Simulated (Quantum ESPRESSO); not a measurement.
The system is NaMgF3 (Neighborite), space group Pm-3m.

It takes space group Pm-3m (No. 221, cubic). Conventional cell: a = 3.830 Å, b = 3.830 Å, c = 3.830 Å, α = 90.00°, β = 90.00°, γ = 90.00°. Nearest to Na lie 12 F at 2.71 Å. Nearest to Mg lie 6 F at 1.91 Å. Nearest to F lie 2 Mg at 1.91 Å and 4 Na at 2.71 Å. Farther neighbours and most contacts between anions are not listed.

```
CELL_PARAMETERS angstrom
3.82968 0.00000 0.00000
0.00000 3.82968 0.00000
0.00000 0.00000 3.82968
ATOMIC_POSITIONS crystal
Na 0.00000 0.00000 0.00000
Mg 0.50000 0.50000 0.50000
F 0.50000 0.50000 0.00000
F 0.00000 0.50000 0.50000
F 0.50000 0.00000 0.50000
```

Method: DFT LDA, scalar-relativistic, plane waves, PseudoDojo norm-conserving pseudopotentials (Quantum ESPRESSO 7.5). Settings: cutoff 97 Ry, 8×8×8 k-mesh, fixed occupations, response threshold 1.00e-18, field response on, q point (0, 0, 0).

The database entry behind the starting cell lists a temperature of 1273 K, so it need not match the best structure at ambient conditions.

What does the calculation give for the Born charge (rows field, columns displacement), before the sum rule?

Neutrality makes the Born charges add up to zero. The most electronegative element, F, alone carries negative charge. Symmetry leaves 3 kinds of site among the 5 atoms, and equivalent atoms share their principal values. Mean Born charge (rows field, columns displacement), before the sum rule: Na1 1.14, Mg2 1.90, F3 -1.01 e.

Born charge (rows field, columns displacement), before the sum rule (e), principal values of the symmetric part by kind of site:

```csv
atom,atoms with these values,low,middle,high,mean
Na1,1,1.14,1.14,1.14,1.14
Mg2,1,1.90,1.90,1.90,1.90
F3,3,-1.26,-0.89,-0.89,-1.01
```

In full for Mg2:

```
1.90 0.00 0.00
0.00 1.90 0.00
0.00 0.00 1.90
```

Measured cost of this study's runs, whether or not they are used above (LDA, NaMgF3, 5 atoms, k-mesh 8×8×8, cutoff 97 Ry), all on 4 MPI ranks of Intel Xeon at 2.70GHz, shared host:

| program | run | wall time |
| --- | --- | --- |
| Quantum ESPRESSO's pw.x | SCF | 28 s |
| Quantum ESPRESSO's ph.x | phonons by linear response | 18 min |

Each time is that of one step. Some steps read the files of earlier runs, which need not all be listed here.

[Host names and launcher messages were left out of these logs when they were recorded.]

[Logs are printed without paths, hosts, clocks, repeated set-up lines and the standing remarks that a program may print on its own settings, such as how far it seeks lower states.]

[Hosts, paths, dates, database ids (printed as entryN), source tags and the programs' standing remarks are cut or masked in the printed files.]
